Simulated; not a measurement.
## Collinear magnetic orders of GdCl3

Does GdCl3 prefer parallel or opposed moments?

Main program and level: unnamed code; PBE with U = 3.6 eV on Gd f; plane-wave spin-polarised DFT, collinear, default PAW files, self-consistent single point.

## 1. Set-up

It takes space group P6_3/m (No. 176, hexagonal). Conventional cell: a = 7.363 Å, b = 7.363 Å, c = 4.105 Å, α = 90.00°, β = 90.00°, γ = 120.00°. Nearest to Gd lie 9 Cl at 2.82 to 2.91 Å. Nearest to Cl lie 3 Gd at 2.82 to 2.91 Å. Farther neighbours and most contacts between anions are not listed.

## 2. Run 1 (ferro ++)

The density is converged from the given moments; the state reached depends on that start.

All moments start parallel, the simplest order.

Contents of input.yaml:

```yaml
crystal:
  lattice:
    - [7.363, 0.0, 0.0]
    - [-3.6815, 6.3765450481, 0.0]
    - [0.0, 0.0, 4.105]
  atoms:
    - { symbol: Gd, position: [0.3333333333, 0.6666666667, 0.25], spin: 7.0 }
    - { symbol: Gd, position: [0.6666666667, 0.3333333333, 0.75], spin: 7.0 }
    - { symbol: Cl, position: [0.39, 0.3027, 0.25] }
    - { symbol: Cl, position: [0.0873, 0.39, 0.75] }
    - { symbol: Cl, position: [0.6973, 0.0873, 0.25] }
    - { symbol: Cl, position: [0.61, 0.6973, 0.75] }
    - { symbol: Cl, position: [0.9127, 0.61, 0.25] }
    - { symbol: Cl, position: [0.3027, 0.9127, 0.75] }
magnetization:
  spin_polarized: true
kpoints:
  mp_grid: { grid: [5, 5, 7] }
hamiltonian:
  xc: pbe
  hubbard: { sites: [{ species: Gd, l: f, u_eff: 3.6 }] }
scf:
  occupations: { method: fermi_dirac, width: 0.1 }
checkpoint:
  write: ground.run
  compress: false
  write_wavefunctions: false
  write_every: 100000
```

The run is started by

```bash
$ dft run input.yaml --threads 8 --pin off --max-ram 15360MiB --backend cpu --events-out ev --progress --plain --runs-dir out
```

Numbers of over 12 decimals in the logs are rounded to 6 here.

The log of the run:

```text
Gd: projections on atomic orbitals take those of the free atom [Kr 4d10] 4f7 5s2 5p6 5d1 6s2, of charge +0.00 (hamiltonian.pseudopotentials.projection_atoms); the dataset's partial waves leave at most 2.5e-4 of an orbital's norm unspanned inside its sphere
Cl: projections on atomic orbitals take those of the free atom [Ne] 3s2 3p5, of charge +0.00 (hamiltonian.pseudopotentials.projection_atoms); the dataset's partial waves leave at most 2.1e-7 of an orbital's norm unspanned inside its sphere
Engine: dft, aarch64-unknown-linux-gnu
Pseudopotentials: kind: paw
Pseudopotential: Gd, paw, valence charge 18, recommended cutoff 420 eV (normal), Gd.paw
Pseudopotential: Cl, paw, valence charge 7, recommended cutoff 420 eV (normal), Cl.paw
Functional definition: PBE
  parameter kappa = 0.804
  parameter beta = 0.066725
  exchange = pbe_x(kappa = kappa, mu = beta*pi^2/3)
  correlation = pbe_c(beta = beta)
Crystal: 8 atoms, lattice volume = 192.732 Å³
Basis set: ecut = 420 eV, 3781 PW (Γ)
Bands: 56, of which v1, the nominal top of the filled ones, is band 39 counted from 1 (38 counted from 0)
Symmetry: 12 space group operations
Space group: P63/m (ITA 176), of the structure as read, at distance tolerance 5.8e-5 Å
Magnetic group: BNS 176.143 (UNI 1373), of the structure as read, at distance tolerance 5.8e-5 Å
k-points: 20 of 175
Non-local potential: Gd, projectors of the file, l = 0: 3, l = 1: 2, l = 2: 2, l = 3: 3
Non-local potential: Cl, projectors of the file, l = 0: 2, l = 1: 2, l = 2: 2
PAW form: soft (Blöchl's): semilocal exchange-correlation on the pseudo side does not see the compensation charge
PAW one-centre angular grid: Gd, 590 points (default); XC on 64 Gauss nodes
PAW one-centre angular grid: Cl, 110 points (default); XC on 64 Gauss nodes
Initial density: superposition of atomic densities (chi_scale 0.1, normalization cell, long waves kept (reshape's long-wave potential 0.09 eV rms))
Starting moments: Σ|m| = 14 μB on 2 of 8 sites
Initial wavefunctions: pseudopotential atomic-orbital guess
Functional: x = pbe(κ = 0.804, μ = 0.219515), c = pbe(β = 0.066725)
SCF iter   1: F=—  HF=-25165.138762 eV  |F-HF|=—  |Δ(HF+E_count)|=         —  Δρ=4.69e-2 (↑4.69e-2 ↓3.63e-2)  dr2=3.32e1  dr2_m=1.65e-1  M=13.738 μB ∫|m|=13.894 μB  β_m=0.30  ethr=3.10e-3  ⟨swp⟩=7.3  Hψ=8595  notcnv=0
Mixer restart at iter 1: flushing history
preconditioner: auto → Resta (q_TF=auto, 2.346 Å⁻¹)  ε∞=6.4  [insulator: Δε(μ)=0.381 eV  Ē_g=9.503 eV  σ=0.100 eV  W_gap=0.63  n_scr=44 (ndim 8)  ℏωp=22.1 eV  f_vac=0.077  D(μ)=4.45/eV (n_scr^D=32)  ε∞_Penn≈6.4]
spin=Collinear: Resta preconditioning applied to the charge; magnetization (m = ρ↑ − ρ↓) channel mixes plain (no charge-response kernel on spin).
SCF iter   2: F=—  HF=-25159.754037 eV  |F-HF|=—  |Δ(HF+E_count)|=    5.38e0  Δρ=2.19e-2 (↑2.19e-2 ↓1.77e-2)  dr2=6.52e0  dr2_m=2.16e-1  M=13.956 μB ∫|m|=13.967 μB  β_m=0.38  ethr=3.10e-3  ⟨swp⟩=3.8  Hψ=5171  notcnv=0  defer=92
SCF iter   3: F=—  HF=-25158.336928 eV  |F-HF|=—  |Δ(HF+E_count)|=    1.42e0  Δρ=1.28e-2 (↑1.07e-2 ↓1.28e-2)  dr2=1.06e0  dr2_m=1.57e-1  M=13.996 μB ∫|m|=14.007 μB  β_m=0.54  ethr=3.10e-3  ⟨swp⟩=3.2  Hψ=4045  notcnv=0  defer=92
SCF iter   4: F=—  HF=-25158.841523 eV  |F-HF|=—  |Δ(HF+E_count)|=   5.05e-1  Δρ=9.10e-3 (↑2.27e-3 ↓9.10e-3)  dr2=1.85e-1  dr2_m=3.92e-2  M=14.000 μB ∫|m|=14.114 μB  β_m=0.77  ethr=1.36e-3  ⟨swp⟩=3.0  Hψ=4582  notcnv=0  defer=97
SCF iter   5: F=—  HF=-25159.183286 eV  |F-HF|=—  |Δ(HF+E_count)|=   3.42e-1  Δρ=1.47e-3 (↑9.41e-4 ↓1.47e-3)  dr2=1.66e-2  dr2_m=8.79e-4  M=14.000 μB ∫|m|=14.239 μB  β_m=0.80  ethr=2.37e-4  ⟨swp⟩=2.5  Hψ=4544  notcnv=0  defer=97
SCF iter   6: F=—  HF=-25159.182837 eV  |F-HF|=—  |Δ(HF+E_count)|=   4.49e-4  Δρ=3.22e-4 (↑3.22e-4 ↓3.15e-4)  dr2=2.17e-3  dr2_m=2.54e-6  M=14.000 μB ∫|m|=14.253 μB  β_m=0.90  ethr=2.13e-5  ⟨swp⟩=2.2  Hψ=3824  notcnv=0  defer=97
SCF iter   7: F=—  HF=-25159.184321 eV  |F-HF|=—  |Δ(HF+E_count)|=   1.48e-3  Δρ=1.43e-4 (↑1.43e-4 ↓1.31e-4)  dr2=5.32e-4  dr2_m=1.40e-6  M=14.000 μB ∫|m|=14.252 μB  β_m=0.95  ethr=2.79e-6  ⟨swp⟩=2.0  Hψ=3650  notcnv=0  defer=97
SCF iter   8: F=—  HF=-25159.184636 eV  |F-HF|=—  |Δ(HF+E_count)|=   3.16e-4  Δρ=5.21e-5 (↑3.42e-5 ↓5.21e-5)  dr2=3.69e-5  dr2_m=5.74e-7  M=14.000 μB ∫|m|=14.252 μB  β_m=0.98  ethr=6.83e-7  ⟨swp⟩=2.5  Hψ=3520  notcnv=0  defer=97
SCF iter   9: F=—  HF=-25159.184670 eV  |F-HF|=—  |Δ(HF+E_count)|=   3.37e-5  Δρ=1.98e-5 (↑1.93e-5 ↓1.98e-5)  dr2=5.70e-6  dr2_m=1.59e-7  M=14.000 μB ∫|m|=14.252 μB  β_m=0.99  ethr=4.73e-8  ⟨swp⟩=2.0  Hψ=3496  notcnv=0  defer=97
SCF iter  10: F=—  HF=-25159.184670 eV  |F-HF|=—  |Δ(HF+E_count)|=   4.68e-7  Δρ=3.04e-6 (↑3.04e-6 ↓2.55e-6)  dr2=7.64e-8  dr2_m=2.68e-9  M=14.000 μB ∫|m|=14.252 μB  β_m=0.99  ethr=7.31e-9  ⟨swp⟩=2.5  Hψ=3956  notcnv=0  defer=97
SCF iter  11: F=-25159.184670 eV  HF=-25159.184670 eV  |F-HF|=7.32e-9  |Δ(HF+E_count)|=   8.71e-8  Δρ=7.96e-7 (↑7.96e-7 ↓6.95e-7)  dr2=4.59e-9  dr2_m=2.04e-10  M=14.000 μB ∫|m|=14.252 μB  ethr=9.80e-11  ⟨swp⟩=1.0  Hψ=6200  notcnv=0
SCF 1 converged in 11 iterations: F = -25159.184670 eV  dr2 = 4.59e-9
  greatest PAW one-centre occupation: 0.998 electrons in one spin orbital (limit 2), on the Gd atom at site 1 (counted from 0), in its partial waves of l = 0
SCF converged after 11 iterations
Magnetization: 14.0000 μB (46.0000 up, 32.0000 down)
Absolute magnetization: 14.2517 μB (∫|ρ↑−ρ↓|, with the PAW one-centre terms)
Spin contamination: 0.0186 ħ² per cell (⟨S²⟩ above its minimum at these occupations)
Per-site moments (μB) at R_I (Å): [(6.973680, 1.163361), (6.973680, 1.163361), (-0.017841, 1.163361), (-0.017841, 1.163361), (-0.017841, 1.163361), (-0.017841, 1.163361), (-0.017841, 1.163361), (-0.017841, 1.163361)]
Free energy (F): -25159.184670 eV
Harris-Foulkes:  -25159.184670 eV  (|F-HF|=7.32e-9)
Internal energy: -25159.184670 eV  (E = F + TS)
E sigma→0 (E₀):  -25159.184670 eV
Entropy (-TS):   -0.000000 eV (-0.000 meV/atom)
Fermi energy:    6.889586 eV
--- Per-component energies (eV) ---
  E_band       = -296.144201
  E_kinetic    = 1774.407230
  E_local      = -7082.846054  (includes V_loc(G=0)·N_el)
  E_nonlocal   = 745.246900
  E_hartree    = 2860.314596
  E_xc         = -1113.341248
  E_vxc        = -1243.315516  (∫ρ·V_xc dr)
  E_hubbard    = 0.193702  (on-site DFT+U / exact-exchange correction)
  E_vhub       = -24.990339  (the Hubbard potential's part of the band-sum identity)
  E_paw        = -16852.239537  (= ΣΔE_a)
  E_vpaw       = -185.276337  (= ΣTr[D̂ρ^β])
  E_aug_tail   = 0.000540  (compensation charges beyond the density's cutoff)
  E_ewald      = -5490.920800
  E_smearing   = -0.000000  (= −TS)
  E_closure    = -0.000000  (closes the sum)
  Σ components = -25159.184670   (vs F -25159.184670, Δ=0.00e0)
Occupation matrices written to <dir>
```

Wall time 5.5 s (8 threads of Arm Neoverse V2, shared host); peak memory 1 GiB.

Site moment by atom:

| atom | site moment (μB) |
| --- | --- |
| Gd1 | 6.97 |
| Gd2 | 6.97 |
| Cl3 | -0.02 |
| Cl4 | -0.02 |
| Cl5 | -0.02 |
| Cl6 | -0.02 |
| Cl7 | -0.02 |
| Cl8 | -0.02 |

The run ends ferromagnetic, with moments up to 6.97 μB.

## 3. Run 2 (antiferro +−)

Opposed moments come next; the k mesh has the same density, so that energies compare.

Edit input.yaml of step 2 so:

```diff
@@ -7,3 +7,3 @@
     - { symbol: Gd, position: [0.3333333333, 0.6666666667, 0.25], spin: 7.0 }
-    - { symbol: Gd, position: [0.6666666667, 0.3333333333, 0.75], spin: 7.0 }
+    - { symbol: Gd, position: [0.6666666667, 0.3333333333, 0.75], spin: -7.0 }
     - { symbol: Cl, position: [0.39, 0.3027, 0.25] }
@@ -28 +28,6 @@
   write_every: 100000
+output:
+  write_density: true
+  write_potential: true
+  elf: true
+  volumetric_format: npy
```

The log of the run:

```text
[...]
Crystal: 8 atoms, lattice volume = 192.732 Å³
Basis set: ecut = 420 eV, 3781 PW (Γ)
Bands: 56, of which v1, the nominal top of the filled ones, is band 39 counted from 1 (38 counted from 0)
Symmetry: 6 space group operations
[...]
k-points: 20 of 175 (time reversal used)
[...]
Starting moments: Σ|m| = 14 μB on 2 of 8 sites
Starting magnetic order: antiferromagnet; an inversion exchanges its spin sublattices: spin-degenerate at every k-point
[...]
SCF iter   1: F=—  HF=-25165.122507 eV  |F-HF|=—  |Δ(HF+E_count)|=         —  Δρ=4.19e-2 (↑4.19e-2 ↓4.19e-2)  dr2=3.32e1  dr2_m=1.62e-1  M=-0.000 μB ∫|m|=13.869 μB  β_m=0.30  ethr=3.10e-3  ⟨swp⟩=5.2  Hψ=8167  notcnv=0  defer=97
[...]
SCF iter  12: F=-25159.182545 eV  HF=-25159.182545 eV  |F-HF|=2.53e-8  |Δ(HF+E_count)|=   2.28e-7  Δρ=1.25e-6 (↑1.25e-6 ↓1.19e-6)  dr2=1.40e-8  dr2_m=1.37e-10  M=-0.000 μB ∫|m|=14.217 μB  ethr=1.28e-10  ⟨swp⟩=9.8  Hψ=8708  notcnv=0
SCF 1 converged in 12 iterations: F = -25159.182545 eV  dr2 = 1.40e-8
[...]
SCF converged after 12 iterations
Magnetization: -0.0000 μB (39.0000 up, 39.0000 down)
Absolute magnetization: 14.2161 μB (∫|ρ↑−ρ↓|, with the PAW one-centre terms)
[...]
Per-site moments (μB) at R_I (Å): [(6.972476, 1.163361), (-6.972476, 1.163361), (0.00552571, 1.163361), (-0.00552564, 1.163361), (0.00552571, 1.163361), (-0.00552564, 1.163361), (0.00552571, 1.163361), (-0.00552564, 1.163361)]
Free energy (F): -25159.182545 eV
[...]
Internal energy: -25159.182544 eV  (E = F + TS)
E sigma→0 (E₀):  -25159.182545 eV
Entropy (-TS):   -0.000000 eV (-0.000 meV/atom)
Fermi energy:    6.890067 eV
[...]
--- Band table (eV; the first three rows and the last of 40) ---
  k-point 0 ↑: bands = [... 35 lower, 4.7389, 5.0203, 5.1950, 5.1950, 8.8019, 8.8482, 8.8482, 8.8563, ... 13 higher]
  k-point 1 ↑: bands = [... 35 lower, 4.6981, 4.7234, 5.0842, 5.0842, 8.8059, 8.8516, 8.8529, 8.8529, ... 13 higher]
  k-point 2 ↑: bands = [... 35 lower, 4.4306, 4.5767, 4.8809, 4.8809, 8.8021, 8.8423, 8.8523, 8.8523, ... 13 higher]
  k-point 19 ↓: bands = [... 35 lower, 4.7474, 4.8440, 4.9204, 5.0108, 8.8094, 8.8332, 8.8400, 8.8432, ... 13 higher]
Occupation matrices written to <dir>
```

The job ended after 9.4 s (8 threads; peak memory 1 GiB; 69 s of CPU time).

Site moment by atom:

| atom | site moment (μB) |
| --- | --- |
| Gd1 | 6.97 |
| Gd2 | -6.97 |
| Cl3 | 0.01 |
| Cl4 | -0.01 |
| Cl5 | 0.01 |
| Cl6 | -0.01 |
| Cl7 | 0.01 |
| Cl8 | -0.01 |

The run ends antiferromagnetic, with moments up to 6.97 μB, 0.266 meV an atom above the first run in free energy.

Spin density in the ab plane at fractional z = 0.250, with atoms of Gd and Cl within 0.2 Å of it.

Ten even steps from '0' (0 e/Å³) to '9' (13 e/Å³), each cell a mean:
```
000000000000000000000
000000000000000000000
000000000000000000000
000000000000000000000
000000001000000000000
000000254100000000000
000001695000000000000
000002761000000000000
000001210000000000000
000000000000000000000
000000000000000000000
000000000000000000000
000000000000000000000
000000000000000000000
000000000000000000000
000000000000000000000
000000000000000000000
000000000000000000000
000000000000000000000
000000000000000000000
000000000000000000000
```
Columns run along a (7.4 Å), rows up along b (7.4 Å). Atoms in or near the plane, at fractional coordinates: Gd at (0.33, 0.67), Cl at (0.39, 0.30), Cl at (0.70, 0.09), Cl at (0.91, 0.61).

Valence density in the ab plane at fractional z = 0.250, with atoms of Gd and Cl within 0.2 Å of it. It is the smooth field of the valence electrons, not physical close to the nuclei.

Ten steps, logarithmic in the rise over the least value, from '_' (0 e/Å³) to '@' (12 e/Å³), each cell a mean:
```
__________________....--======--..________
__________________....::----::..__________
______________....::::::......____________
......______..--====--....______________..
--::......::==**##**==..____________..::--
==--::..::++##@@@@##==..__________..--==++
++==::::==##@@@@@@**--..________..--++++++
++--::::++%%@@@@##==::________..::++++--++
==::..::++##%%##++::..________..--++++==++
--....::==++++==::......____..::==++++++==
..____..::::::::::::::::......::--======--
________......::--====--::....::::--::::..
__________..::==++++++==::............____
________..::==++==++++==::..........______
________..--++++::++++--..............____
________::==++++++++--::....::------::..__
________::==++++++--::....::==++++==::..__
________..------::......::==++++++==--..__
________....::....__..::==++====++==::____
____________________..--++++==++++--..____
____________________..--++++++++--..______
```
Columns run along a (7.4 Å), rows up along b (7.4 Å). Atoms in or near the plane, at fractional coordinates: Gd at (0.33, 0.67), Cl at (0.39, 0.30), Cl at (0.70, 0.09), Cl at (0.91, 0.61).

ELF in the ab plane at fractional z = 0.250, with atoms of Gd and Cl within 0.2 Å of it. It is the smooth field of the valence electrons, not physical close to the nuclei.

Ten even steps from '_' (0.00) to '@' (0.90), each cell a mean:
```
__________________..++%%@@@@@@@@##--..____
____________________--**%%%%##++::________
--::..__________......::----::..______..--
##**--..____..==++++::..____________::++##
@@%%++..__::**%%@@%%++..__________::**@@@@
@@@@**..::##%%##%%@@++..________..**@@@@@@
@@@@**..++%%**--%%%%==__________++@@@@%%%%
@@@@==::##@@****@@**..________::%%@@##==**
@@##::::##@@@@@@**::__________++%%@@**==%%
%%--__::**####++::..----..__..++@@@@%%%%@@
==..____::--::::==####**--....++%%@@@@@@##
____________::**@@@@@@%%++....==##%%##**--
__________--##@@@@@@@@@@**....::----::..__
________::##@@%%****@@@@++..____..________
________++@@@@##--##@@##--__..::----::..__
______::##@@@@%%##%%%%==..::++##%%##**--__
______==%%@@@@@@@@%%++..::##@@@@@@@@%%++..
____..++%%@@@@@@##==..::##@@%%##%%@@@@**..
____..==######++::__..++@@%%++++@@@@%%++__
______::----::..____--##@@##++##@@@@##--__
__________________..++%%@@@@%%@@@@%%==..__
```
Columns run along a (7.4 Å), rows up along b (7.4 Å). Atoms in or near the plane, at fractional coordinates: Gd at (0.33, 0.67), Cl at (0.39, 0.30), Cl at (0.70, 0.09), Cl at (0.91, 0.61).

## 4. Start 3: antiferro q=(0,1/2,0) +−−+

Wavevectors q are in fractions of the reciprocal vectors of the first cell as typed.

This order needs a doubled cell of 16 atoms.

Contents of input.yaml:

```yaml
crystal:
  lattice:
    - [7.363, 0.0, 0.0]
    - [-7.363, 12.7530900962, 0.0]
    - [0.0, 0.0, 4.105]
  atoms:
    - { symbol: Gd, position: [0.3333333333, 0.3333333334, 0.25], spin: 7.0 }
    - { symbol: Gd, position: [0.3333333333, 0.8333333333, 0.25], spin: -7.0 }
    - { symbol: Gd, position: [0.6666666667, 0.1666666666, 0.75], spin: -7.0 }
    - { symbol: Gd, position: [0.6666666667, 0.6666666666, 0.75], spin: 7.0 }
    - { symbol: Cl, position: [0.39, 0.15135, 0.25] }
    - { symbol: Cl, position: [0.39, 0.65135, 0.25] }
    - { symbol: Cl, position: [0.0873, 0.195, 0.75] }
    - { symbol: Cl, position: [0.0873, 0.695, 0.75] }
    - { symbol: Cl, position: [0.6973, 0.04365, 0.25] }
    - { symbol: Cl, position: [0.6973, 0.54365, 0.25] }
    - { symbol: Cl, position: [0.61, 0.34865, 0.75] }
    - { symbol: Cl, position: [0.61, 0.84865, 0.75] }
    - { symbol: Cl, position: [0.9127, 0.305, 0.25] }
    - { symbol: Cl, position: [0.9127, 0.805, 0.25] }
    - { symbol: Cl, position: [0.3027, 0.45635, 0.75] }
    - { symbol: Cl, position: [0.3027, 0.95635, 0.75] }
magnetization:
  spin_polarized: true
kpoints:
  mp_grid: { grid: [5, 3, 7] }
hamiltonian:
  xc: pbe
  hubbard: { sites: [{ species: Gd, l: f, u_eff: 3.6 }] }
scf:
  occupations: { method: fermi_dirac, width: 0.1 }
checkpoint:
  write: ground.run
  compress: false
  write_wavefunctions: false
  write_every: 100000
```

The log of the run:

```text
[...]
Crystal: 16 atoms, lattice volume = 385.464 Å³
Basis set: ecut = 420 eV, 7535 PW (Γ)
Bands: 112, of which v1, the nominal top of the filled ones, is band 78 counted from 1 (77 counted from 0)
Symmetry: 4 space group operations
[...]
k-points: 32 of 105
[...]
Free energy (F): -50318.366606 eV
[...]
Internal energy: -50318.366605 eV  (E = F + TS)
E sigma→0 (E₀):  -50318.366606 eV
Entropy (-TS):   -0.000000 eV (-0.000 meV/atom)
Fermi energy:    6.889876 eV
[...]
Occupation matrices written to <dir>
[key lines of the parts left out:]
SCF converged after 16 iterations (9 of them in the search for the orbital order of the open f shells)
Magnetization: 0.0000 μB (78.0000 up, 78.0000 down)
```

The job ended after 93 s (8 threads; peak memory 3.4 GiB; 12 min of CPU time).

Site moment by atom:

| atom | site moment (μB) |
| --- | --- |
| Gd1 | 6.97 |
| Gd2 | -6.97 |
| Gd3 | -6.97 |
| Gd4 | 6.97 |
| Cl5 | 0.01 |
| Cl6 | -0.01 |
| Cl7 | -0.01 |
| Cl8 | 0.01 |
| Cl9 | 0.02 |
| Cl10 | -0.02 |
| Cl11 | -0.01 |
| Cl12 | 0.01 |
| Cl13 | 0.01 |
| Cl14 | -0.01 |
| Cl15 | -0.02 |
| Cl16 | 0.02 |

The run ends antiferromagnetic, with moments up to 6.97 μB, 0.171 meV an atom above the first run in free energy.

(Part 1 of 2 ends here.)

[Logs and program files are shortened in this print: banners, set-up blocks, solver, clock and traceback lines can be left out without a mark of their own.]

[Logs are printed without paths, hosts, clocks, repeated set-up lines and the standing remarks that a program may print on its own settings, such as how far it seeks lower states.]

[Hosts, paths, dates, database ids (printed as entryN), source tags and the programs' standing remarks are cut or masked in the printed files.]

[Where a cell is said to come from a database of computed structures, the database is the Materials Project.]
